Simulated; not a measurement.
**Magnetic state of MnCoP from several starts**

A self-consistent run ends on one state, which hangs on the start. Several orders of MnCoP are therefore started and their energies compared.

Calculated with an electronic-structure code; PBEsol; plane-wave spin-polarised DFT, collinear, default PAW files, self-consistent single point.

Report form: the programs' logs are mostly left out.

## Step 1: The structure

Symmetry: Pnma, No. 62, orthorhombic system. Conventional cell: a = 5.960 Å, b = 3.490 Å, c = 6.717 Å, α = 90.00°, β = 90.00°, γ = 90.00°. Nearest to Mn lie 5 P at 2.42 to 2.55 Å and 1 Co at 2.69 Å. Co has 4 P at 2.20 to 2.29 Å and 2 Co at 2.52 Å and 1 Mn at 2.69 Å nearest. P has 4 Co at 2.20 to 2.29 Å and 5 Mn at 2.42 to 2.55 Å nearest. Farther neighbours are not listed.

Structure file:

```cif
data_structure
_symmetry_space_group_name_H-M 'P 1'
_symmetry_Int_Tables_number 1
_cell_length_a 5.9600
_cell_length_b 3.4900
_cell_length_c 6.7170
_cell_angle_alpha 90.000
_cell_angle_beta 90.000
_cell_angle_gamma 90.000
_cell_volume 139.72
loop_
_atom_site_label
_atom_site_type_symbol
_atom_site_fract_x
_atom_site_fract_y
_atom_site_fract_z
_atom_site_occupancy
Mn1 Mn 0.02880 0.25000 0.83500 1
Mn2 Mn 0.47120 0.75000 0.33500 1
Mn3 Mn 0.52880 0.25000 0.66500 1
Mn4 Mn 0.97120 0.75000 0.16500 1
Co5 Co 0.13940 0.25000 0.44630 1
Co6 Co 0.36060 0.75000 0.94630 1
Co7 Co 0.63940 0.25000 0.05370 1
Co8 Co 0.86060 0.75000 0.55370 1
P9 P 0.76420 0.25000 0.37230 1
P10 P 0.73580 0.75000 0.87230 1
P11 P 0.26420 0.25000 0.12770 1
P12 P 0.23580 0.75000 0.62770 1
```

## Step 2: Run 1 (ferro ++++++++)

The first start has every moment pointing the same way.

The input, input.yaml:

```yaml
crystal:
  lattice:
    - [5.96, 0.0, 0.0]
    - [0.0, 3.49, 0.0]
    - [0.0, 0.0, 6.717]
  atoms:
    - { symbol: Mn, position: [0.0288, 0.25, 0.835], spin: 3.5 }
    - { symbol: Mn, position: [0.4712, 0.75, 0.335], spin: 3.5 }
    - { symbol: Mn, position: [0.5288, 0.25, 0.665], spin: 3.5 }
    - { symbol: Mn, position: [0.9712, 0.75, 0.165], spin: 3.5 }
    - { symbol: Co, position: [0.1394, 0.25, 0.4463], spin: 2.0 }
    - { symbol: Co, position: [0.3606, 0.75, 0.9463], spin: 2.0 }
    - { symbol: Co, position: [0.6394, 0.25, 0.0537], spin: 2.0 }
    - { symbol: Co, position: [0.8606, 0.75, 0.5537], spin: 2.0 }
    - { symbol: P, position: [0.7642, 0.25, 0.3723] }
    - { symbol: P, position: [0.7358, 0.75, 0.8723] }
    - { symbol: P, position: [0.2642, 0.25, 0.1277] }
    - { symbol: P, position: [0.2358, 0.75, 0.6277] }
magnetization:
  spin_polarized: true
kpoints:
  mp_grid: { grid: [8, 14, 8] }
hamiltonian:
  xc: pbesol
scf:
  occupations: { method: fermi_dirac, width: 0.05 }
  lower_state_search: "off"
checkpoint:
  write: ground.run
  compress: false
  write_wavefunctions: false
  write_every: 100000
```

Command:

```bash
dft run input.yaml --threads 8 --pin off --max-ram 16384MiB --backend cpu --events-out ev --progress --plain --runs-dir out
```

Wall time 2.3 min (8 threads of Arm Neoverse N1, shared host); peak memory 3.5 GiB.

Site moment by atom:

| atom | site moment (μB) |
| --- | --- |
| Mn1 | 2.70 |
| Mn2 | 2.70 |
| Mn3 | 2.70 |
| Mn4 | 2.70 |
| Co5 | 0.31 |
| Co6 | 0.31 |
| Co7 | 0.31 |
| Co8 | 0.31 |
| P9 | -0.06 |
| P10 | -0.06 |
| P11 | -0.06 |
| P12 | -0.06 |

The run ends ferromagnetic, with moments up to 2.70 μB.

## Step 3: Start 2: antiferro ++−−−−++

Now an order with opposed moments, at the same cutoff and smearing.

input.yaml, the sections that differ from step 2:

```yaml
crystal:
  lattice:
    - [5.96, 0.0, 0.0]
    - [0.0, 3.49, 0.0]
    - [0.0, 0.0, 6.717]
  atoms:
    - { symbol: Mn, position: [0.0288, 0.25, 0.835], spin: 3.5 }
    - { symbol: Mn, position: [0.4712, 0.75, 0.335], spin: 3.5 }
    - { symbol: Mn, position: [0.5288, 0.25, 0.665], spin: -3.5 }
    - { symbol: Mn, position: [0.9712, 0.75, 0.165], spin: -3.5 }
    - { symbol: Co, position: [0.1394, 0.25, 0.4463], spin: -2.0 }
    - { symbol: Co, position: [0.3606, 0.75, 0.9463], spin: -2.0 }
    - { symbol: Co, position: [0.6394, 0.25, 0.0537], spin: 2.0 }
    - { symbol: Co, position: [0.8606, 0.75, 0.5537], spin: 2.0 }
    - { symbol: P, position: [0.7642, 0.25, 0.3723] }
    - { symbol: P, position: [0.7358, 0.75, 0.8723] }
    - { symbol: P, position: [0.2642, 0.25, 0.1277] }
    - { symbol: P, position: [0.2358, 0.75, 0.6277] }
# magnetization, kpoints, hamiltonian, scf, checkpoint: as in step 2
```

Elapsed: 5.9 min, on 8 threads; peak memory 3.9 GiB; 47 min of CPU time.

Site moment by atom:

| atom | site moment (μB) |
| --- | --- |
| Mn1 | 2.64 |
| Mn2 | 2.64 |
| Mn3 | -2.64 |
| Mn4 | -2.64 |
| Co5 | -0.04 |
| Co6 | -0.04 |
| Co7 | 0.04 |
| Co8 | 0.04 |
| P9 | 0.01 |
| P10 | 0.01 |
| P11 | -0.01 |
| P12 | -0.01 |

The run ends antiferromagnetic, with moments up to 2.64 μB; some typed moments fell under 0.15 μB, 67.3 meV an atom above the first run in free energy.

## Step 4: Start 3: antiferro +−+−+−−+

input.yaml, the sections that differ from step 3:

```yaml
crystal:
  lattice:
    - [5.96, 0.0, 0.0]
    - [0.0, 3.49, 0.0]
    - [0.0, 0.0, 6.717]
  atoms:
    - { symbol: Mn, position: [0.0288, 0.25, 0.835], spin: 3.5 }
    - { symbol: Mn, position: [0.4712, 0.75, 0.335], spin: -3.5 }
    - { symbol: Mn, position: [0.5288, 0.25, 0.665], spin: 3.5 }
    - { symbol: Mn, position: [0.9712, 0.75, 0.165], spin: -3.5 }
    - { symbol: Co, position: [0.1394, 0.25, 0.4463], spin: 2.0 }
    - { symbol: Co, position: [0.3606, 0.75, 0.9463], spin: -2.0 }
    - { symbol: Co, position: [0.6394, 0.25, 0.0537], spin: -2.0 }
    - { symbol: Co, position: [0.8606, 0.75, 0.5537], spin: 2.0 }
    - { symbol: P, position: [0.7642, 0.25, 0.3723] }
    - { symbol: P, position: [0.7358, 0.75, 0.8723] }
    - { symbol: P, position: [0.2642, 0.25, 0.1277] }
    - { symbol: P, position: [0.2358, 0.75, 0.6277] }
# magnetization, kpoints, hamiltonian, scf, checkpoint: as in step 3
```

It took 8.8 min on 8 threads; peak memory 5.1 GiB.

Residual by cycle:

cycle, log10 residual and a bar from the least value:
```
        1        1.4 ##############################
        4        0.9 ############################
        7       -1.0 ###################
        9       -2.3 ############
       12       -2.9 #########
       15       -0.3 ######################
       18       -2.1 #############
       21       -2.0 #############
       24       -3.2 #######
       26       -2.6 ###########
       29       -4.3 ##
       32       -4.7
```

The run was cut off at its time limit.

After 32 cycles the residual stands at 1.9e-5.

The program's message: “Error: SIGTERM received: cancelled by the caller after 32 completed SCF iterations”

## Step 5: Run 4 (antiferro +−+−+−+−)

The density is converged from the given moments; the state reached depends on that start.

input.yaml, as its differences from that of step 4:

```diff
@@ -12,4 +12,4 @@
     - { symbol: Co, position: [0.3606, 0.75, 0.9463], spin: -2.0 }
-    - { symbol: Co, position: [0.6394, 0.25, 0.0537], spin: -2.0 }
-    - { symbol: Co, position: [0.8606, 0.75, 0.5537], spin: 2.0 }
+    - { symbol: Co, position: [0.6394, 0.25, 0.0537], spin: 2.0 }
+    - { symbol: Co, position: [0.8606, 0.75, 0.5537], spin: -2.0 }
     - { symbol: P, position: [0.7642, 0.25, 0.3723] }
```

It took 6.1 min on 8 threads; peak memory 3.9 GiB; 47 min of CPU time.

The run ends antiferromagnetic, with moments up to 2.60 μB; some typed moments fell under 0.15 μB, 72.3 meV an atom above the first run in free energy.

## Step 6: Order 5, typed as antiferro q=(0,1/2,1/2) +−+−+−+−+−−+−++−

Wavevectors q are in fractions of the reciprocal vectors of the first cell as typed.

This order needs a doubled cell of 24 atoms.

The input, input.yaml:

```yaml
crystal:
  lattice:
    - [5.96, 0.0, 0.0]
    - [0.0, 6.98, 0.0]
    - [0.0, 3.49, 6.717]
  atoms:
    - { symbol: Mn, position: [0.0288, 0.7075, 0.835], spin: 3.5 }
    - { symbol: Mn, position: [0.0288, 0.2075, 0.835], spin: -3.5 }
    - { symbol: Mn, position: [0.4712, 0.2075, 0.335], spin: 3.5 }
    - { symbol: Mn, position: [0.4712, 0.7075, 0.335], spin: -3.5 }
    - { symbol: Mn, position: [0.5288, 0.7925, 0.665], spin: 3.5 }
    - { symbol: Mn, position: [0.5288, 0.2925, 0.665], spin: -3.5 }
    - { symbol: Mn, position: [0.9712, 0.2925, 0.165], spin: 3.5 }
    - { symbol: Mn, position: [0.9712, 0.7925, 0.165], spin: -3.5 }
    - { symbol: Co, position: [0.1394, 0.90185, 0.4463], spin: 2.0 }
    - { symbol: Co, position: [0.1394, 0.40185, 0.4463], spin: -2.0 }
    - { symbol: Co, position: [0.3606, 0.90185, 0.9463], spin: -2.0 }
    - { symbol: Co, position: [0.3606, 0.40185, 0.9463], spin: 2.0 }
    - { symbol: Co, position: [0.6394, 0.09815, 0.0537], spin: -2.0 }
    - { symbol: Co, position: [0.6394, 0.59815, 0.0537], spin: 2.0 }
    - { symbol: Co, position: [0.8606, 0.09815, 0.5537], spin: 2.0 }
    - { symbol: Co, position: [0.8606, 0.59815, 0.5537], spin: -2.0 }
    - { symbol: P, position: [0.7642, 0.93885, 0.3723] }
    - { symbol: P, position: [0.7642, 0.43885, 0.3723] }
    - { symbol: P, position: [0.7358, 0.93885, 0.8723] }
    - { symbol: P, position: [0.7358, 0.43885, 0.8723] }
    - { symbol: P, position: [0.2642, 0.06115, 0.1277] }
    - { symbol: P, position: [0.2642, 0.56115, 0.1277] }
    - { symbol: P, position: [0.2358, 0.06115, 0.6277] }
    - { symbol: P, position: [0.2358, 0.56115, 0.6277] }
magnetization:
  spin_polarized: true
kpoints:
  mp_grid: { grid: [8, 7, 7] }
hamiltonian:
  xc: pbesol
scf:
  occupations: { method: fermi_dirac, width: 0.05 }
  lower_state_search: "off"
checkpoint:
  write: ground.run
  compress: false
  write_wavefunctions: false
  write_every: 100000
```

Elapsed: 3.6 min, on 8 threads; peak memory 8 GiB.

The run ends antiferromagnetic, with moments up to 2.70 μB, 48.4 meV an atom above the first run in free energy.

## Step 7: The states side by side

Lowest of the starts tried; no proof of the ground state; «order kept» is no where a typed moment turned over or fell under 0.15 μB. Ranking, by row:

| typed order | final state | order kept | energy over the lowest (meV an atom) | energy (meV a magnetic atom) | largest moment (μB) | net moment (μB a cell) | atoms |
| --- | --- | --- | --- | --- | --- | --- | --- |
| ferro ++++++++ | ferromagnetic | yes | 0 | 0 | 2.696 | 12.01 | 12 |
| antiferro q=(0,1/2,1/2) +-+-+-+-+--+-++- | antiferromagnetic | yes | 48.36 | 72.54 | 2.703 | 0 | 24 |
| antiferro ++----++ | antiferromagnetic | no | 67.31 | 101 | 2.641 | 0 | 12 |
| antiferro +-+-+-+- | antiferromagnetic | no | 72.28 | 108.4 | 2.602 | 0 | 12 |

## Step 8: What came out

```
lowest state found                : ferromagnetic (typed ferro ++++++++)
largest site moment in that state : 2.70 μB
net moment a cell in that state   : 12.0 μB
next state                        : antiferromagnetic, 72.5 meV a magnetic atom higher
```

What this shows: Of the runs that finished, the ferromagnetic state from the start «ferro ++++++++» lies lowest, with moments up to 2.70 μB, 73 meV a magnetic atom below the next, an antiferromagnetic state. 2 of 4 starts lost or turned typed moments, so their energies belong to the state reached, not the one typed. Not in the ranking, since the run did not finish: «antiferro +−+−+−−+».

What this leaves open: The k meshes of the cells are not all equivalent, which blurs small differences. Only free energies at a smearing of 0.05 eV are compared; with states at the Fermi level the differences shift at zero width. Only the starts of this study were tried; further patterns, canted and longer-period orders are not in the ranking. The cell is a database entry; whether it is the phase that this substance takes at low temperature was not checked, so the results belong to this structure alone. The program's own search for lower states was off in the run that this rests on.

[Logs and program files are shortened in this print: banners, set-up blocks, solver, clock and traceback lines can be left out without a mark of their own.]

[Logs are printed without paths, hosts, clocks, repeated set-up lines and the standing remarks that a program may print on its own settings, such as how far it seeks lower states.]

[Hosts, paths, dates, database ids (printed as entryN), source tags and the programs' standing remarks are cut or masked in the printed files.]

[Where a cell is said to come from a database of computed structures, the database is the Materials Project.]
